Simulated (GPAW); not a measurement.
## How the form of the self-energy moves the gap of InF3 (R-3c)

It takes space group R-3c (No. 167, trigonal). The conventional cell has a = 5.204 Å, b = 5.204 Å, c = 14.723 Å, α = 90.00°, β = 90.00°, γ = 120.00°. Nearest to In lie 6 F at 2.08 Å. Nearest to F lie 2 In at 2.08 Å. Farther neighbours and most contacts between anions are not listed.

```
method                         : DFT, LDA, plane waves, PAW (and 1 further level or step)
program                        : GPAW 26.7.0
settings of one run            : cutoff 600 eV, GPAW PAW setups 1.2.1 data release, 4×4×4 k-mesh, nbands 146
cost                           : 3 runs, 21 min in all on 8 MPI ranks of Intel Xeon Platinum 8259CL at 2.50GHz (Skylake/Cascade Lake), shared host (the runs of this entry)
notes                          : The cell and positions are those that the Materials Project relaxed with its own functionals (PBE, PBE+U or r2SCAN), kept fixed. Limits: no spin-orbit coupling. Bands and cutoff are finite, so the gap is not at the basis limit. The miss can reach some tenths of an eV and take either sign; the mesh is an error of its own. Mesh or cutoff lie under what a gap needs, so these runs test behaviour and cost; their gaps are not to be quoted.
G0W0, Godby-Needs plasmon pole : 7.646 eV
G0W0 with rALDA vertex         : 8.688 eV
known limits                   : not at the basis limit; no spin-orbit coupling
```

G0W0 with rALDA vertex: +1.042 eV against G0W0, Godby-Needs plasmon pole, at other bands or cutoff, so not like for like. With the rALDA kernel as a vertex the gap is 7.38 eV (in the polarisability), 8.03 eV (in the self-energy) and 7.80 eV (in both), against 7.65 eV without.

[Paths, hosts, dates, memory and timing lines, banners, echoed tables and standing remarks are left out of the program output.]

[Logs are printed without paths, hosts, clocks, repeated set-up lines and the standing remarks that a program may print on its own settings, such as how far it seeks lower states.]

[Runs of the session that timed out or met a known fault of the program may be left out.]

[Hosts, paths, dates, database ids (printed as entryN), source tags and the programs' standing remarks are cut or masked in the printed files.]
